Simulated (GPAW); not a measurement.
# BP: what the settings do to the optical spectrum

How far do the settings move the optical read-outs of BP?

Main program and level: GPAW 26.7.0; DFT, PBE, plane-wave PAW (GPAW data sets), scalar-relativistic, RPA, optical limit.

## 1. Set-up

The structure is cubic, space group F-43m (No. 216). Conventional cell: a = 4.538 Å, b = 4.538 Å, c = 4.538 Å, α = 90.00°, β = 90.00°, γ = 90.00°. Nearest to P lie 4 B at 1.97 Å. Nearest to B lie 4 P at 1.97 Å. Farther neighbours are not listed.

## 2. Ground state

The self-consistent density comes first; it also tells whether there is a gap, which decides the occupations and the need for a Drude term.

This step: DFT, PBE, plane-wave PAW (GPAW data sets), scalar-relativistic, ground state (GPAW 26.7.0).

File gs.py:

```python
from ase import Atoms
from ase.dft.bandgap import bandgap
from gpaw import GPAW, PW, FermiDirac

atoms = Atoms(['P', 'B'],
              cell=[[0.000000000000, 2.269000000000, 2.269000000000],
                    [2.269000000000, 0.000000000000, 2.269000000000],
                    [2.269000000000, 2.269000000000, 0.000000000000]],
              scaled_positions=[[0.750000000000, 0.750000000000, 0.750000000000],
                                [0.000000000000, 0.000000000000, 0.000000000000]],
              pbc=[True, True, True])
atoms.calc = GPAW(mode=PW(500), xc='PBE', kpts={'size': (8, 8, 8), 'gamma': True},
                  occupations=FermiDirac(0.05), maxiter=150, txt='gs.txt')
print('energy (eV)', atoms.get_potential_energy())
print('Fermi level (eV)', atoms.calc.get_fermi_level())
print('valence electrons', atoms.calc.get_number_of_electrons())
print('gap (eV)', bandgap(atoms.calc, output=None)[0])
print('direct gap (eV)', bandgap(atoms.calc, direct=True, output=None)[0])
atoms.calc.write('gs.gpw')
```

Command:

```
$ OMP_NUM_THREADS=1 python gs.py
```

Numbers of over 12 decimals in the logs are rounded to 6 here.

What it wrote:

```text
__  _  _
 | _ |_)|_||  |
 |__||  | ||/\| - 26.7.0

Versions:
  Python: 3.12.14
  ASE:    3.29.0
  Numpy:  2.5.5
  Scipy:  1.18.1
  Libxc:  7.0.0

Input parameters:
  mode=PW(ecut=500.0),
  kpts=MonkhorstPack(size=(8, 8, 8), gamma=True),
  maxiter=150,
  occupations=Occupations(name='fermi-dirac', width=0.05, fixmagmom=False),
  xc=XC(name='PBE')

Diagonalizing LCAO Hamiltonian
Converting LCAO to pw mode

[...]
|          6 |        11.617 |     0.000 |
|          7 |        15.608 |     0.000 |

Gap: 1.276 eV
Transition (v -> c):
  (s=0, k=0, n=3, [0.00, 0.00, 0.00]) -> (s=0, k=12, n=4, [0.38, 0.38, 0.00])
Direct/indirect transitions are different
Direct gap: 3.405 eV
Transition at: (s=0, k=0, n=3, [0.00, 0.00, 0.00])

--- standard output ---
energy (eV) -12.879977
Fermi level (eV) 8.828232
valence electrons 8.0
gap (eV) 1.275588
direct gap (eV) 3.405497
[key lines of the parts left out:]
Converged in 8 steps
Free energy:     -12.879977
dipole moment: (-3.344662, -3.344662, -3.344662)  # |e|*Ang
```

It took 3.7 s on 1 thread of Arm Neoverse V2, shared host; peak memory 0.12 GiB.

Numbers from this step:

- energy: -12.88 eV
- Fermi energy: 8.828 eV
- gap on the k-mesh: 1.276 eV
- direct gap on the mesh: 3.405 eV
- electrons: 8

There is a gap, 1.28 eV on this mesh (points off the mesh can give less), so no carriers' term is needed.

## 3. Bands for the response

The response needs many more empty bands than the density does.

This step: DFT, PBE, plane-wave PAW (GPAW data sets), scalar-relativistic, bands at fixed density (GPAW 26.7.0).

File nscf.py:

```python
from ase.dft.bandgap import bandgap
from gpaw import GPAW, FermiDirac

calc = GPAW('gs.gpw').fixed_density(kpts={'size': (13, 13, 13), 'gamma': True}, nbands=25, convergence={'bands': 19},
                                    occupations=FermiDirac(0.001), txt='nscf.txt')
print('gap (eV)', bandgap(calc, output=None)[0])
print('direct gap (eV)', bandgap(calc, direct=True, output=None)[0])
print('top band over the Fermi level (eV)', min(calc.get_eigenvalues(kpt=k)[18] for k in range(len(calc.get_ibz_k_points()))) - calc.get_fermi_level())
calc.write('full.gpw', mode='all')
```

Command:

```
$ OMP_NUM_THREADS=1 python nscf.py
```

What it wrote:

```text
Diagonalizing LCAO Hamiltonian
Converting LCAO to pw mode
convergence criteria:
- Maximum integral of absolute [eigenst]ate change: 4e-08 eV^2 / valence electron
maximum number of iterations: 150

SCF iterations
|iter     |      energy | eigst |  dens |
|iter:   1||             | +3.15 |       |
|iter:   2||             | +1.39 |       |
|iter:   3||             | -0.93 |       |
|iter:   4||             | -2.61 |       |
|iter:   5||             | -4.51 |       |
|iter:   6||             | -6.02 |       |
|iter:   7||             | -7.33 |       |
|iter:   8||             | -8.32c|       |
SCF steps: 8
  __  _  _
 | _ |_)|_||  |
 |__||  | ||/\| - 26.7.0

Versions:
  Python: 3.12.14
  ASE:    3.29.0
  Numpy:  2.5.5
  Scipy:  1.18.1
  Libxc:  7.0.0

Input parameters:
  mode=PW(ecut=500.0),
  convergence={'bands': 19},
  gpts=array([18, 18, 18]),
  kpts=MonkhorstPack(size=(13, 13, 13), gamma=True),
  maxiter=150,
  nbands=25,
  occupations=Occupations(name='fermi-dirac', width=0.001, fixmagmom=False),
  parallel={},
  xc=XC(name='PBE')

--- standard output ---
gap (eV) 1.260535
direct gap (eV) 3.405497
top band over the Fermi level (eV) 29.080482
```

The job ended after 22 s (1 thread; peak memory 0.15 GiB).

This step gave:

| Quantity | Value |
| --- | --- |
| gap on the k-mesh | 1.261 eV |

## 4. Dielectric function, RPA

Local fields let the induced charge screen the field inside the cell, which as a rule lowers ε, most along directions where the density is uneven.

This step: DFT, PBE, plane-wave PAW (GPAW data sets), scalar-relativistic, RPA, optical limit (GPAW 26.7.0).

File df.py:

```python
from gpaw.response.df import DielectricFunction

df = DielectricFunction('full.gpw', frequencies={'type': 'nonlinear', 'domega0': 0.03, 'omega2': 8},
                        ecut=60,
                        eta=0.15,
                        nbands=19,
                        txt='df.txt')
for direction in ['x']:
    df.get_dielectric_function(xc='RPA', direction=direction, filename=f'df_{direction}.csv')
```

Command:

```
$ OMP_NUM_THREADS=1 python df.py
```

What it wrote:

```text
Using integrator: PointIntegrator
NonLinearFrequencyDescriptor(from 0.000 to 52.646 eV, 472 points)
Nonperiodic BCs:  [False False False]
Using integrator: PointIntegrator
NonLinearFrequencyDescriptor(from 0.000 to 52.646 eV, 472 points)
Nonperiodic BCs:  [False False False]

Calculating chi0 body with:
    Ground state adapter containing:
    Number of spins: 1
    Number of kpoints: 2197
    Number of irreducible kpoints: 84
    Number of completely occupied states: 4
    Number of partially occupied states: 4

    Linear response parametrization:
    q_c: [0.0, 0.0, 0.0]
[...]
Calculating chi0 optical extensions with:
    Ground state adapter containing:
    Number of spins: 1
    Number of kpoints: 2197
    Number of irreducible kpoints: 84
    Number of completely occupied states: 4
    Number of partially occupied states: 4

    Linear response parametrization:
    Number of frequency points: 472
    Planewave cutoff: 60.0
    Number of bands: 19
    Number of planewaves: 27
    Broadening (eta): 0.15
Integrating chi0 head and wings.

Symmetries of q_c:
    Direct symmetries (Uq -> q): 24
    Indirect symmetries (TUq -> q): 24
In total 48 allowed symmetries.

84 groups of equivalent kpoints. 96.176604% reduction.

Integral kind: spectral function wings
```

It took 3.4 s on 1 thread; peak memory 0.21 GiB.

Numbers from this step:

```
electronic dielectric constant ε∞, mean over x, y and z (by symmetry where fewer were run) : 8.819
main peak of Im epsilon, first axis                                                        : 5.777 eV
```

The Im ε, E ∥ x has structure finer than the step of the table below, so its rows give means over 0.5 eV, whole bins alone (the curve runs from 0 to 21.9 eV). Peaks (eV: height): 5.77: 29.0, 6.66: 23.9.

Values under the direct gap are tails of Lorentzian lines. Table of Im ε, E ∥ x by photon energy; means over each step:

photon energy (eV), Im ε, E ∥ x and a bar:
```
      0.5        0.0 
      1.0        0.1 
      1.5        0.1 
      2.0        0.2 
      2.5        0.3 
      3.0        0.6 #
      3.5        2.1 ###
      4.0        4.7 ######
      4.5        7.0 ##########
      5.0       10.1 ##############
      5.5       21.0 #############################
      6.0       21.8 ##############################
      6.5       20.8 #############################
      7.0       15.0 #####################
      7.5        8.5 ############
      8.0        5.6 ########
      8.5        5.4 #######
      9.0        6.1 ########
      9.5        4.8 #######
     10.0        3.3 ####
     10.5        2.1 ###
     11.0        2.2 ###
     11.5        2.2 ###
     12.0        2.2 ###
     12.5        1.6 ##
     13.0        1.3 ##
     13.5        1.2 ##
     14.0        1.1 #
     14.5        1.0 #
     15.0        0.9 #
     15.5        0.7 #
     16.0        0.7 #
     16.5        0.7 #
     17.0        0.6 #
     17.5        0.5 #
     18.0        0.4 #
     18.5        0.4 #
     19.0        0.4 
     19.5        0.4 
     20.0        0.4 
     20.5        0.4 
     21.0        0.4 #
     21.5        0.3
```

## 5. ALDA kernel

The adiabatic LDA kernel adds short-range exchange and correlation to the response; in crystals it binds no excitons.

This step: DFT, PBE, plane-wave PAW (GPAW data sets), scalar-relativistic, linear-response TDDFT with the ALDA kernel, optical limit (GPAW 26.7.0).

Changes to df.py since step 4:

```diff
@@ -8,2 +8,2 @@
 for direction in ['x']:
-    df.get_dielectric_function(xc='RPA', direction=direction, filename=f'df_{direction}.csv')
+    df.get_dielectric_function(xc='ALDA', direction=direction, filename=f'df_{direction}.csv')
```

Command:

```
$ OMP_NUM_THREADS=1 python df.py
```

What it wrote:

```text
Using integrator: PointIntegrator
NonLinearFrequencyDescriptor(from 0.000 to 52.646 eV, 472 points)
Nonperiodic BCs:  [False False False]
Using integrator: PointIntegrator
NonLinearFrequencyDescriptor(from 0.000 to 52.646 eV, 472 points)
Nonperiodic BCs:  [False False False]

Calculating chi0 body with:
    Ground state adapter containing:
    Number of spins: 1
    Number of kpoints: 2197
    Number of irreducible kpoints: 84
    Number of completely occupied states: 4
    Number of partially occupied states: 4

    Linear response parametrization:
    q_c: [0.0, 0.0, 0.0]
[...]
Calculating chi0 optical extensions with:
    Ground state adapter containing:
    Number of spins: 1
    Number of kpoints: 2197
    Number of irreducible kpoints: 84
    Number of completely occupied states: 4
    Number of partially occupied states: 4

    Linear response parametrization:
    Number of frequency points: 472
    Planewave cutoff: 60.0
    Number of bands: 19
    Number of planewaves: 27
    Broadening (eta): 0.15
Integrating chi0 head and wings.

Symmetries of q_c:
    Direct symmetries (Uq -> q): 24
    Indirect symmetries (TUq -> q): 24
In total 48 allowed symmetries.

84 groups of equivalent kpoints. 96.176604% reduction.

Integral kind: spectral function wings
```

Elapsed: 3.7 s, on 1 thread; peak memory 0.3 GiB.

Numbers from this step:

* electronic dielectric constant ε∞, mean over x, y and z (by symmetry where fewer were run): 9.236
* main peak of Im epsilon, first axis: 5.745 eV

The Im ε has structure finer than the step of the table below, so its rows give means over 0.5 eV, whole bins alone (the curve runs from 0 to 21.9 eV). Peaks (eV: height): base run 5.77: 29.0, 6.66: 23.9; ALDA kernel 5.77: 31.8, 6.60: 24.5.

The runs together. Table of Im ε by photon energy; means over each step:

| photon energy (eV) | base run | ALDA kernel |
| --- | --- | --- |
| 0.5 | 0.0342 | 0.0369 |
| 1.0 | 0.0725 | 0.0782 |
| 1.5 | 0.120 | 0.130 |
| 2.0 | 0.188 | 0.203 |
| 2.5 | 0.303 | 0.328 |
| 3.0 | 0.602 | 0.648 |
| 3.5 | 2.10 | 2.25 |
| 4.0 | 4.70 | 5.06 |
| 4.5 | 7.03 | 7.79 |
| 5.0 | 10.1 | 11.6 |
| 5.5 | 21.0 | 24.4 |
| 6.0 | 21.8 | 23.0 |
| 6.5 | 20.8 | 21.8 |
| 7.0 | 15.0 | 14.3 |
| 7.5 | 8.53 | 8.13 |
| 8.0 | 5.60 | 5.52 |
| 8.5 | 5.37 | 5.49 |
| 9.0 | 6.14 | 6.03 |
| 9.5 | 4.83 | 4.54 |
| 10.0 | 3.25 | 3.01 |
| 10.5 | 2.07 | 1.98 |
| 11.0 | 2.16 | 2.14 |
| 11.5 | 2.24 | 2.19 |
| 12.0 | 2.25 | 2.14 |
| 12.5 | 1.63 | 1.51 |
| 13.0 | 1.30 | 1.24 |
| 13.5 | 1.17 | 1.12 |
| 14.0 | 1.12 | 1.07 |
| 14.5 | 1.02 | 0.972 |
| 15.0 | 0.873 | 0.816 |
| 15.5 | 0.750 | 0.717 |
| 16.0 | 0.652 | 0.618 |
| 16.5 | 0.668 | 0.629 |
| 17.0 | 0.550 | 0.515 |
| 17.5 | 0.523 | 0.494 |
| 18.0 | 0.408 | 0.387 |
| 18.5 | 0.428 | 0.406 |
| 19.0 | 0.361 | 0.344 |
| 19.5 | 0.387 | 0.370 |
| 20.0 | 0.360 | 0.341 |
| 20.5 | 0.377 | 0.357 |
| 21.0 | 0.400 | 0.349 |
| 21.5 | 0.311 | 0.265 |

ε∞ goes from 8.82 to 9.24 and the main peak goes from 5.78 to 5.74 eV, at about the same cost with the bands' step included (this step alone took 3.7 s, against 3.4 s).

## 6. Summary of results

| Quantity | Value |
| --- | --- |
| electronic dielectric constant ε∞, mean over x, y and z (by symmetry where fewer were run) (RPA) | 8.82 |
| main peak of Im epsilon, first axis | 5.78 eV |

**Reading.** ε∞ moves in “ALDA kernel” (+5 %). On the mesh the gap is 1.26 eV and the least direct gap 3.41 eV, so on this mesh the band edges lie at different points. In the base spectrum excitons and phonon-assisted transitions are missing; PBE gaps are as a rule too small, which pulls the onset down and ε∞ up. The sum runs over mesh points, so small or evenly spaced maxima can still be ripples of the mesh.

[Machine, clock and banner lines and Python warnings are left out of the logs.]

[Logs are printed without paths, hosts, clocks, repeated set-up lines and the standing remarks that a program may print on its own settings, such as how far it seeks lower states.]

[Hosts, paths, dates, database ids (printed as entryN), source tags and the programs' standing remarks are cut or masked in the printed files.]
